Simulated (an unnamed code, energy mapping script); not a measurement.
# EuO: J from the energies of magnetic orders, part 2 of 3

Wanted: the magnetic order of EuO, its couplings and an estimate of its ordering temperature, by PBE+U (6 eV).

PBE with U = 6 eV on Eu f, ortho-atomic projectors; plane waves, U on orthogonalised atomic orbitals unless named otherwise, collinear spin, no spin–orbit coupling.

So far. Step 4 (Run 1 (parallel; cell A, 4 atoms)): The run ends ferromagnetic.

## 5. Run 2 (compensated +−; cell A, 4 atoms)

This order reverses 6 of the 12 neighbours at 3.64 Å, 6 of the 6 neighbours at 5.14 Å and 12 of the 24 neighbours at 6.30 Å, counted for an average magnetic atom.

input.yaml reads:

```yaml
crystal:
  lattice:
    - [0.0, -2.57195, -2.57195]
    - [-2.57195, 0.0, -2.57195]
    - [2.57195, 2.57195, -5.1439]
  atoms:
    - { symbol: Eu, position: [0.5, 0.5, 0.5], spin: 7.0 }
    - { symbol: Eu, position: [0.0, 0.0, 0.0], spin: -7.0 }
    - { symbol: O, position: [0.75, 0.75, 0.75] }
    - { symbol: O, position: [0.25, 0.25, 0.25] }
magnetization:
  spin_polarized: true
kpoints:
  mp_grid: { grid: [8, 8, 8] }
hamiltonian:
  xc: pbe
  hubbard:
    sites:
      - { species: Eu, l: f, u_eff: 6.0 }
      - { site: 0, l: f, u_eff: 6.0, starting_ns: [{ spin: up, occupation_matrix: eu1_major }, { spin: down, occupation_matrix: eu1_minor }] }
      - { site: 1, l: f, u_eff: 6.0, starting_ns: [{ spin: up, occupation_matrix: eu1_minor }, { spin: down, occupation_matrix: eu1_major }] }
    projectors: ortho-atomic
    occupation_matrices:
      eu1_major:
        matrix:
          - [0.989, 0.0, 0.0, 0.0, 0.0, 0.0, 0.0]
          - [0.0, 0.992, 0.0, 0.0, 0.0, 0.002, 0.0]
          - [0.0, 0.0, 0.992, 0.0, 0.0, 0.0, -0.002]
          - [0.0, 0.0, 0.0, 0.993, 0.0, 0.0, 0.0]
          - [0.0, 0.0, 0.0, 0.0, 0.987, 0.0, 0.0]
          - [0.0, 0.002, 0.0, 0.0, 0.0, 0.99, 0.0]
          - [0.0, 0.0, -0.002, 0.0, 0.0, 0.0, 0.99]
      eu1_minor:
        matrix:
          - [0.005, 0.0, 0.0, 0.0, 0.0, 0.0, 0.0]
          - [0.0, 0.003, 0.0, 0.0, 0.0, -0.001, 0.0]
          - [0.0, 0.0, 0.003, 0.0, 0.0, 0.0, 0.001]
          - [0.0, 0.0, 0.0, 0.002, 0.0, 0.0, 0.0]
          - [0.0, 0.0, 0.0, 0.0, 0.001, 0.0, 0.0]
          - [0.0, -0.001, 0.0, 0.0, 0.0, 0.003, 0.0]
          - [0.0, 0.0, 0.001, 0.0, 0.0, 0.0, 0.003]
scf:
  occupations: { method: fermi_dirac, width: 0.05 }
output:
  eigenvalues: true
  write_density: true
  write_potential: true
  elf: true
  volumetric_format: npy
```

Run with:

```console
dft run input.yaml --threads 4 --pin off --max-ram 8192MiB --backend cpu --events-out ev --progress --plain --runs-dir out
```

Numbers of over 12 decimals in the logs are rounded to 6 here.

The log of the run:

```text
[...]
Crystal: 4 atoms, lattice volume = 68.053 Å³
Basis set: ecut = 420 eV, 1297 PW (Γ)
Bands: 36, of which v1, the nominal top of the filled ones, is band 23 counted from 1 (22 counted from 0)
Symmetry: 4 space group operations
k-points: 150 of 512
[...]
Starting moments: Σ|m| = 14 μB on 2 of 4 sites
[...]
the translation (0.5, 0.5, 0.5) carries every atom to within crystal.symmetry.tolerance of an atom of its element with the starting moment reversed, but both spin channels are solved: the dense FFT box has an odd point count along it
SCF iter   1: F=—  HF=-18671.670933 eV  |F-HF|=—  |Δ(HF+E_count)|=         —  Δρ=3.16e-1 (↑3.16e-1 ↓3.16e-1)  dr2=1.46e1  dr2_m=5.91e1  M=0.000 μB ∫|m|=14.193 μB  β_m=1.00  ethr=3.10e-3  ⟨swp⟩=5.0  Hψ=36822  notcnv=0  defer=59
[...]
SCF iter  15: F=-18673.006557 eV  HF=-18673.006557 eV  |F-HF|=1.15e-9  |Δ(HF+E_count)|=   2.09e-8  Δρ=1.21e-6 (↑1.21e-6 ↓1.17e-6)  dr2=9.34e-10  dr2_m=5.86e-10  M=0.000 μB ∫|m|=14.063 μB  ethr=6.41e-11  ⟨swp⟩=2.7  Hψ=33498  notcnv=0
SCF 1 converged in 15 iterations: F = -18673.006557 eV  dr2 = 9.34e-10
[...]
SCF converged after 15 iterations
an eigenvalue changed by more than its tolerance at an iteration that met the thresholds in force, so the SCF went on 1 time: the last check found none over its tolerance
Magnetization: 0.0000 μB (23.0000 up, 23.0000 down)
Absolute magnetization: 14.0631 μB (∫|ρ↑−ρ↓|, with the PAW one-centre terms)
[...]
Per-site moments (μB) at R_I (Å): [(6.753585, 1.060929), (-6.753584, 1.060929), (-1.084787217029389e-7, 1.060929), (-1.084787219219095e-7, 1.060929)]
Free energy (F): -18673.006557 eV
[...]
Internal energy: -18673.006551 eV  (E = F + TS)
E sigma→0 (E₀):  -18673.006554 eV
Entropy (-TS):   -0.000005 eV (-0.001 meV/atom)
Fermi energy:    12.994572 eV
[...]
--- Specified on-site occupations, and those of the state reported ---
  electrons in the specified blocks: 13.9060 specified, 13.9210 found
[...]
--- Band table (eV; the first three rows and the last of 300) ---
  k-point 0 ↑: bands = [... 19 lower, 12.1094, 12.4323, 12.4883, 12.4883, 14.3132, 16.2202, 16.3506, 16.3506, ... 9 higher]
  k-point 1 ↑: bands = [... 19 lower, 12.1093, 12.3994, 12.4669, 12.4669, 14.5212, 16.1713, 16.4269, 16.4269, ... 9 higher]
  k-point 2 ↑: bands = [... 19 lower, 12.1093, 12.3414, 12.4176, 12.4176, 15.0656, 16.0632, 16.6419, 16.6420, ... 9 higher]
  k-point 149 ↓: bands = [... 19 lower, 11.9900, 12.0074, 12.1441, 12.2910, 14.8989, 15.7695, 17.8312, 18.3259, ... 9 higher]
Occupation matrices written to <dir>
```

The job ended after 22 s (4 threads of Arm Neoverse V1, shared host; peak memory 0.91 GiB).

Spin moment in the sphere by atom:

```tsv
atom	spin moment in the sphere (μB)
Eu1	6.75
Eu2	-6.75
O3	0.00
O4	0.00
```

The run ends antiferromagnetic, 20.21 meV a magnetic atom above the parallel order of its cell.

Spin density in the ac plane at fractional y = 0.000, with atoms of Eu within 0.2 Å of it.

Values in e/Å³, 24 rows by 14 columns, each cell a mean:
```
-12  -9  -3  -1   0   0   0   0   0   0   0   0  -2  -7
 -4  -4  -2   0   0   0   0   0   0   0   0   0  -1  -2
 -1  -1  -1   0   0   0   0   0   0   0   0   0   0   0
  0   0   0   0   0   0   0   0   0   0   0   0   0   0
  0   0   0   0   0   0   0   0   0   0   0   0   0   0
  0   0   0   0   0   0   0   0   0   0   0   0   0   0
  0   0   0   0   0   0   0   0   0   0   0   0   0   0
  0   0   0   0   0   0   0   0   0   0   0   0   0   0
  0   0   0   0   0   0   0   0   0   0   0   0   0   0
  0   0   0   0   0   0   0   0   0   0   0   0   0   0
  0   0   0   0   0   0   0   0   0   0   0   0   0   0
  0   0   0   0   0   0   0   0   0   0   0   0   0   0
  0   0   0   0   0   0   0   0   0   0   0   0   0   0
  0   0   0   0   0   0   0   0   0   0   0   0   0   0
  0   0   0   0   0   0   0   0   0   0   0   0   0   0
  0   0   0   0   0   0   0   0   0   0   0   0   0   0
  0   0   0   0   0   0   0   0   0   0   0   0   0   0
  0   0   0   0   0   0   0   0   0   0   0   0   0   0
  0   0   0   0   0   0   0   0   0   0   0   0   0   0
  0   0   0   0   0   0   0   0   0   0   0   0   0   0
  0   0   0   0   0   0   0   0   0   0   0   0   0   0
 -3  -1   0   0   0   0   0   0   0   0   0  -1  -2  -3
 -9  -5  -1   0   0   0   0   0   0   0   0  -1  -4  -9
-16 -10  -3   0   0   0   0   0   0   0   0  -1  -5 -12
```
Columns run along a (3.6 Å), rows up along c (6.3 Å). Atoms in or near the plane, at fractional coordinates: Eu at (0.00, 0.00).

ELF in the ac plane at fractional y = 0.000, with atoms of Eu within 0.2 Å of it. It is the smooth field of the valence electrons, not physical close to the nuclei.

Ten even steps from '_' (0.03) to '@' (0.78), each cell a mean:
```
..==@@@@**..______..==@@@@**
%%%%@@@@++..__....__::**@@@@
@@@@@@%%==....----::__::**@@
**##**==..__--**##**--....==
::--::..__..++%%@@%%##--....
__________::**%%@@@@@@**--..
________..--**%%@@@@@@%%++::
..________::++**%%%%%%##++--
__________..::==++++++++==::
______________....::::::....
____________________________
____________________________
____________________________
__......::......____________
..::--======--::..__________
..--++##%%%%##**--..________
..--**%%@@@@@@%%++::________
__::++%%@@@@@@%%++::________
..__..++%%@@@@%%==..__..::::
++::..::++####**::__..==****
@@##==....--++--....==##@@@@
@@@@%%==..__....__::**@@@@@@
==##@@##--________::##@@%%==
__==@@@@++..______::##@@%%..
```
Columns run along a (3.6 Å), rows up along c (6.3 Å). Atoms in or near the plane, at fractional coordinates: Eu at (0.00, 0.00).

## 6. Order 3: parallel, cell B of 4 atoms

A new cell needs its own zero of energy.

This run holds the same structure in another cell (c 6.300 → 5.144 Å, α 73.2 → 90.0°, β 73.2 → 90.0°, γ 60.0 → 90.0°).

input.yaml: that of step 5 with these lines changed.

```diff
@@ -3,9 +3,9 @@
     - [0.0, -2.57195, -2.57195]
-    - [-2.57195, 0.0, -2.57195]
-    - [2.57195, 2.57195, -5.1439]
+    - [0.0, 2.57195, -2.57195]
+    - [5.1439, 0.0, 0.0]
   atoms:
     - { symbol: Eu, position: [0.5, 0.5, 0.5], spin: 7.0 }
-    - { symbol: Eu, position: [0.0, 0.0, 0.0], spin: -7.0 }
-    - { symbol: O, position: [0.75, 0.75, 0.75] }
-    - { symbol: O, position: [0.25, 0.25, 0.25] }
+    - { symbol: Eu, position: [0.0, 0.0, 0.0], spin: 7.0 }
+    - { symbol: O, position: [0.5, 0.5, 0.0] }
+    - { symbol: O, position: [0.0, 0.0, 0.5] }
 magnetization:
@@ -13,3 +13,3 @@
 kpoints:
-  mp_grid: { grid: [8, 8, 8] }
+  mp_grid: { grid: [7, 7, 5] }
 hamiltonian:
@@ -20,3 +20,3 @@
       - { site: 0, l: f, u_eff: 6.0, starting_ns: [{ spin: up, occupation_matrix: eu1_major }, { spin: down, occupation_matrix: eu1_minor }] }
-      - { site: 1, l: f, u_eff: 6.0, starting_ns: [{ spin: up, occupation_matrix: eu1_minor }, { spin: down, occupation_matrix: eu1_major }] }
+      - { site: 1, l: f, u_eff: 6.0, starting_ns: [{ spin: up, occupation_matrix: eu1_major }, { spin: down, occupation_matrix: eu1_minor }] }
     projectors: ortho-atomic
@@ -45,5 +45 @@
   eigenvalues: true
-  write_density: true
-  write_potential: true
-  elf: true
-  volumetric_format: npy
```

The log of the run:

```text
[...]
Crystal: 4 atoms, lattice volume = 68.053 Å³
Basis set: ecut = 420 eV, 1297 PW (Γ)
Bands: 36, of which v1, the nominal top of the filled ones, is band 23 counted from 1 (22 counted from 0)
Symmetry: 16 space group operations
k-points: 48 of 245
[...]
Starting moments: Σ|m| = 14 μB on 2 of 4 sites
[...]
k-point 1 ↑: bands = [... 19 lower, 11.9053, 11.9053, 11.9074, 12.0109, 12.0109, 12.0175, 12.4935, 12.5506, ... 9 higher]
  k-point 2 ↑: bands = [... 19 lower, 11.9041, 11.9041, 11.9436, 11.9436, 11.9516, 11.9928, 12.1871, 12.5549, ... 9 higher]
  k-point 47 ↓: bands = [... 19 lower, 17.7240, 19.5745, 19.6640, 21.5213, 21.6686, 22.0207, 22.0507, 22.0670, ... 9 higher]
Occupation matrices written to <dir>
[key lines of the parts left out:]
SCF converged after 13 iterations
Magnetization: 14.0000 μB (30.0000 up, 16.0000 down)
Free energy (F): -18673.046308 eV
Fermi energy:    12.927344 eV
```

It took 7 s on 4 threads; peak memory 0.51 GiB.

The run ends ferromagnetic. For each magnetic atom its energy differs from the parallel run of the first cell by 0.47 meV, an error that one common reference would have brought in.

## 7. Order 4: compensated +−, cell B of 4 atoms

This order reverses 8 of the 12 neighbours at 3.64 Å, 0 of the 6 neighbours at 5.14 Å and 16 of the 24 neighbours at 6.30 Å, counted for an average magnetic atom.

input.yaml: that of step 6 with these lines changed.

```diff
@@ -7,3 +7,3 @@
     - { symbol: Eu, position: [0.5, 0.5, 0.5], spin: 7.0 }
-    - { symbol: Eu, position: [0.0, 0.0, 0.0], spin: 7.0 }
+    - { symbol: Eu, position: [0.0, 0.0, 0.0], spin: -7.0 }
     - { symbol: O, position: [0.5, 0.5, 0.0] }
@@ -20,3 +20,3 @@
       - { site: 0, l: f, u_eff: 6.0, starting_ns: [{ spin: up, occupation_matrix: eu1_major }, { spin: down, occupation_matrix: eu1_minor }] }
-      - { site: 1, l: f, u_eff: 6.0, starting_ns: [{ spin: up, occupation_matrix: eu1_major }, { spin: down, occupation_matrix: eu1_minor }] }
+      - { site: 1, l: f, u_eff: 6.0, starting_ns: [{ spin: up, occupation_matrix: eu1_minor }, { spin: down, occupation_matrix: eu1_major }] }
     projectors: ortho-atomic
```

The log of the run:

```text
[...]
Crystal: 4 atoms, lattice volume = 68.053 Å³
Basis set: ecut = 420 eV, 1297 PW (Γ)
Bands: 36, of which v1, the nominal top of the filled ones, is band 23 counted from 1 (22 counted from 0)
Symmetry: 8 space group operations
k-points: 48 of 245
[...]
Starting moments: Σ|m| = 14 μB on 2 of 4 sites
[...]
k-point 1 ↑: bands = [... 19 lower, 12.0673, 12.2639, 12.6403, 12.6403, 13.5564, 14.8668, 16.0653, 16.8310, ... 9 higher]
  k-point 2 ↑: bands = [... 19 lower, 11.9894, 12.1400, 12.6193, 12.6193, 14.0203, 15.2924, 15.7973, 16.9606, ... 9 higher]
  k-point 47 ↓: bands = [... 19 lower, 12.0253, 12.0496, 12.0814, 12.1413, 15.4766, 15.5979, 17.4412, 17.4759, ... 9 higher]
Occupation matrices written to <dir>
[key lines of the parts left out:]
SCF converged after 14 iterations
Magnetization: -0.0000 μB (23.0000 up, 23.0000 down)
Free energy (F): -18673.004172 eV
Fermi energy:    13.055269 eV
```

The job ended after 6.5 s (4 threads; peak memory 0.53 GiB; 25 s of CPU time).

The run ends antiferromagnetic, 20.93 meV a magnetic atom above the parallel order of its cell.

## 8. Parallel start in cell C (6 atoms)

A new cell needs its own zero of energy.

input.yaml: that of step 7 with these lines changed.

```diff
@@ -2,10 +2,12 @@
   lattice:
-    - [0.0, -2.57195, -2.57195]
+    - [0.0, 2.57195, 2.57195]
     - [0.0, 2.57195, -2.57195]
-    - [5.1439, 0.0, 0.0]
+    - [-7.71585, -2.57195, 0.0]
   atoms:
-    - { symbol: Eu, position: [0.5, 0.5, 0.5], spin: 7.0 }
-    - { symbol: Eu, position: [0.0, 0.0, 0.0], spin: -7.0 }
+    - { symbol: Eu, position: [0.0, 0.0, 0.0], spin: 7.0 }
+    - { symbol: Eu, position: [0.333333333, 0.333333333, 0.666666667], spin: 7.0 }
+    - { symbol: Eu, position: [0.666666667, 0.666666667, 0.333333333], spin: 7.0 }
+    - { symbol: O, position: [0.833333333, 0.833333333, 0.666666667] }
+    - { symbol: O, position: [0.166666667, 0.166666667, 0.333333333] }
     - { symbol: O, position: [0.5, 0.5, 0.0] }
-    - { symbol: O, position: [0.0, 0.0, 0.5] }
 magnetization:
@@ -13,3 +15,3 @@
 kpoints:
-  mp_grid: { grid: [7, 7, 5] }
+  mp_grid: { grid: [7, 7, 7] }
 hamiltonian:
@@ -20,3 +22,4 @@
       - { site: 0, l: f, u_eff: 6.0, starting_ns: [{ spin: up, occupation_matrix: eu1_major }, { spin: down, occupation_matrix: eu1_minor }] }
-      - { site: 1, l: f, u_eff: 6.0, starting_ns: [{ spin: up, occupation_matrix: eu1_minor }, { spin: down, occupation_matrix: eu1_major }] }
+      - { site: 1, l: f, u_eff: 6.0, starting_ns: [{ spin: up, occupation_matrix: eu1_major }, { spin: down, occupation_matrix: eu1_minor }] }
+      - { site: 2, l: f, u_eff: 6.0, starting_ns: [{ spin: up, occupation_matrix: eu1_major }, { spin: down, occupation_matrix: eu1_minor }] }
     projectors: ortho-atomic
```

The log of the run:

```text
[...]
Crystal: 6 atoms, lattice volume = 102.080 Å³
Basis set: ecut = 420 eV, 1973 PW (Γ)
Bands: 54, of which v1, the nominal top of the filled ones, is band 35 counted from 1 (34 counted from 0)
Symmetry: 24 space group operations
k-points: 64 of 343
[...]
Starting moments: Σ|m| = 21 μB on 3 of 6 sites
[...]
k-point 1 ↑: bands = [... 31 lower, 11.9069, 11.9069, 11.9077, 12.0128, 12.0355, 12.0355, 12.0372, 12.5492, ... 15 higher]
  k-point 2 ↑: bands = [... 31 lower, 11.9230, 11.9230, 11.9467, 12.0135, 12.0135, 12.0189, 12.0995, 12.5099, ... 15 higher]
  k-point 63 ↓: bands = [... 31 lower, 19.5446, 20.1373, 21.5142, 21.6842, 21.7429, 21.7598, 22.0114, 22.0597, ... 15 higher]
Occupation matrices written to <dir>
[key lines of the parts left out:]
SCF converged after 13 iterations
Magnetization: 21.0000 μB (45.0000 up, 24.0000 down)
Free energy (F): -28009.570187 eV
Fermi energy:    12.931675 eV
```

It took 22 s on 4 threads; peak memory 0.88 GiB.

The run ends ferromagnetic. For each magnetic atom its energy differs from the parallel run of the first cell by 0.21 meV, an error that one common reference would have brought in.

## 9. Order 6: uncompensated ++−, cell C of 6 atoms

This order reverses 5.33 of the 12 neighbours at 3.64 Å, 1.33 of the 6 neighbours at 5.14 Å and 16 of the 24 neighbours at 6.30 Å, counted for an average magnetic atom.

input.yaml: that of step 8 with these lines changed.

```diff
@@ -8,3 +8,3 @@
     - { symbol: Eu, position: [0.333333333, 0.333333333, 0.666666667], spin: 7.0 }
-    - { symbol: Eu, position: [0.666666667, 0.666666667, 0.333333333], spin: 7.0 }
+    - { symbol: Eu, position: [0.666666667, 0.666666667, 0.333333333], spin: -7.0 }
     - { symbol: O, position: [0.833333333, 0.833333333, 0.666666667] }
@@ -23,3 +23,3 @@
       - { site: 1, l: f, u_eff: 6.0, starting_ns: [{ spin: up, occupation_matrix: eu1_major }, { spin: down, occupation_matrix: eu1_minor }] }
-      - { site: 2, l: f, u_eff: 6.0, starting_ns: [{ spin: up, occupation_matrix: eu1_major }, { spin: down, occupation_matrix: eu1_minor }] }
+      - { site: 2, l: f, u_eff: 6.0, starting_ns: [{ spin: up, occupation_matrix: eu1_minor }, { spin: down, occupation_matrix: eu1_major }] }
     projectors: ortho-atomic
```

The log of the run:

```text
[...]
Crystal: 6 atoms, lattice volume = 102.080 Å³
Basis set: ecut = 420 eV, 1973 PW (Γ)
Bands: 54, of which v1, the nominal top of the filled ones, is band 35 counted from 1 (34 counted from 0)
Symmetry: 8 space group operations
k-points: 64 of 343
[...]
Starting moments: Σ|m| = 21 μB on 3 of 6 sites
[...]
k-point 1 ↑: bands = [... 31 lower, 12.0663, 12.0663, 12.5048, 12.5758, 12.5758, 12.6925, 12.6925, 13.4631, ... 15 higher]
  k-point 2 ↑: bands = [... 31 lower, 12.0437, 12.0437, 12.3928, 12.5789, 12.5789, 12.6737, 12.6737, 13.3129, ... 15 higher]
  k-point 63 ↓: bands = [... 31 lower, 13.8932, 14.6653, 15.6087, 17.6431, 18.2523, 18.5064, 19.0826, 19.4133, ... 15 higher]
Occupation matrices written to <dir>
[key lines of the parts left out:]
SCF converged after 15 iterations
Magnetization: 7.0001 μB (38.0000 up, 31.0000 down)
Free energy (F): -28009.524638 eV
Fermi energy:    13.009954 eV
```

The job ended after 20 s (4 threads; peak memory 0.9 GiB).

The run ends ferrimagnetic, 15.08 meV a magnetic atom above the parallel order of its cell.

## 10. Run 7 (parallel; cell D, 6 atoms)

A new cell needs its own zero of energy.

This run holds the same structure in another cell (b 3.637 → 5.144 Å, c 8.133 → 6.300 Å, α 102.9 → 114.1°, β 102.9 → 106.8°).

input.yaml: that of step 9 with these lines changed.

```diff
@@ -2,12 +2,12 @@
   lattice:
-    - [0.0, 2.57195, 2.57195]
-    - [0.0, 2.57195, -2.57195]
-    - [-7.71585, -2.57195, 0.0]
+    - [0.0, -2.57195, -2.57195]
+    - [-5.1439, 0.0, 0.0]
+    - [2.57195, 5.1439, -2.57195]
   atoms:
+    - { symbol: Eu, position: [0.666666667, 0.666666667, 0.333333333], spin: 7.0 }
+    - { symbol: Eu, position: [0.333333333, 0.333333333, 0.666666667], spin: 7.0 }
     - { symbol: Eu, position: [0.0, 0.0, 0.0], spin: 7.0 }
-    - { symbol: Eu, position: [0.333333333, 0.333333333, 0.666666667], spin: 7.0 }
-    - { symbol: Eu, position: [0.666666667, 0.666666667, 0.333333333], spin: -7.0 }
-    - { symbol: O, position: [0.833333333, 0.833333333, 0.666666667] }
-    - { symbol: O, position: [0.166666667, 0.166666667, 0.333333333] }
-    - { symbol: O, position: [0.5, 0.5, 0.0] }
+    - { symbol: O, position: [0.666666667, 0.166666667, 0.333333333] }
+    - { symbol: O, position: [0.333333333, 0.833333333, 0.666666667] }
+    - { symbol: O, position: [0.0, 0.5, 0.0] }
 magnetization:
@@ -15,3 +15,3 @@
 kpoints:
-  mp_grid: { grid: [7, 7, 7] }
+  mp_grid: { grid: [8, 8, 8] }
 hamiltonian:
@@ -23,3 +23,3 @@
       - { site: 1, l: f, u_eff: 6.0, starting_ns: [{ spin: up, occupation_matrix: eu1_major }, { spin: down, occupation_matrix: eu1_minor }] }
-      - { site: 2, l: f, u_eff: 6.0, starting_ns: [{ spin: up, occupation_matrix: eu1_minor }, { spin: down, occupation_matrix: eu1_major }] }
+      - { site: 2, l: f, u_eff: 6.0, starting_ns: [{ spin: up, occupation_matrix: eu1_major }, { spin: down, occupation_matrix: eu1_minor }] }
     projectors: ortho-atomic
```

The log of the run:

```text
[...]
Crystal: 6 atoms, lattice volume = 102.080 Å³
Basis set: ecut = 420 eV, 2005 PW (Γ)
Bands: 54, of which v1, the nominal top of the filled ones, is band 35 counted from 1 (34 counted from 0)
Symmetry: 12 space group operations
k-points: 150 of 512
[...]
Starting moments: Σ|m| = 21 μB on 3 of 6 sites
[...]
k-point 1 ↑: bands = [... 31 lower, 11.9401, 11.9515, 11.9806, 11.9938, 12.0125, 12.0234, 12.0307, 12.0401, ... 15 higher]
  k-point 2 ↑: bands = [... 31 lower, 11.9244, 11.9737, 11.9986, 12.0013, 12.0177, 12.0325, 12.0341, 12.0489, ... 15 higher]
  k-point 149 ↓: bands = [... 31 lower, 19.9681, 19.9681, 20.5193, 20.5193, 22.0100, 22.0100, 22.0137, 22.0137, ... 15 higher]
Occupation matrices written to <dir>
[key lines of the parts left out:]
SCF converged after 15 iterations
Magnetization: 21.0000 μB (45.0000 up, 24.0000 down)
Free energy (F): -28009.570960 eV
Fermi energy:    12.925539 eV
```

Run time: 57 s. Hardware: 4 threads; peak memory 1.5 GiB.

The run ends ferromagnetic. For each magnetic atom its energy differs from the parallel run of the first cell by -0.06 meV, an error that one common reference would have brought in.

(Continued in part 3 of 3.)

[Logs and program files are shortened in this print: banners, set-up blocks, solver, clock and traceback lines can be left out without a mark of their own.]

[Logs are printed without paths, hosts, clocks, repeated set-up lines and the standing remarks that a program may print on its own settings, such as how far it seeks lower states.]

[Hosts, paths, dates, database ids (printed as entryN), source tags and the programs' standing remarks are cut or masked in the printed files.]

[Where a cell is said to come from a database of computed structures, the database is the Materials Project.]
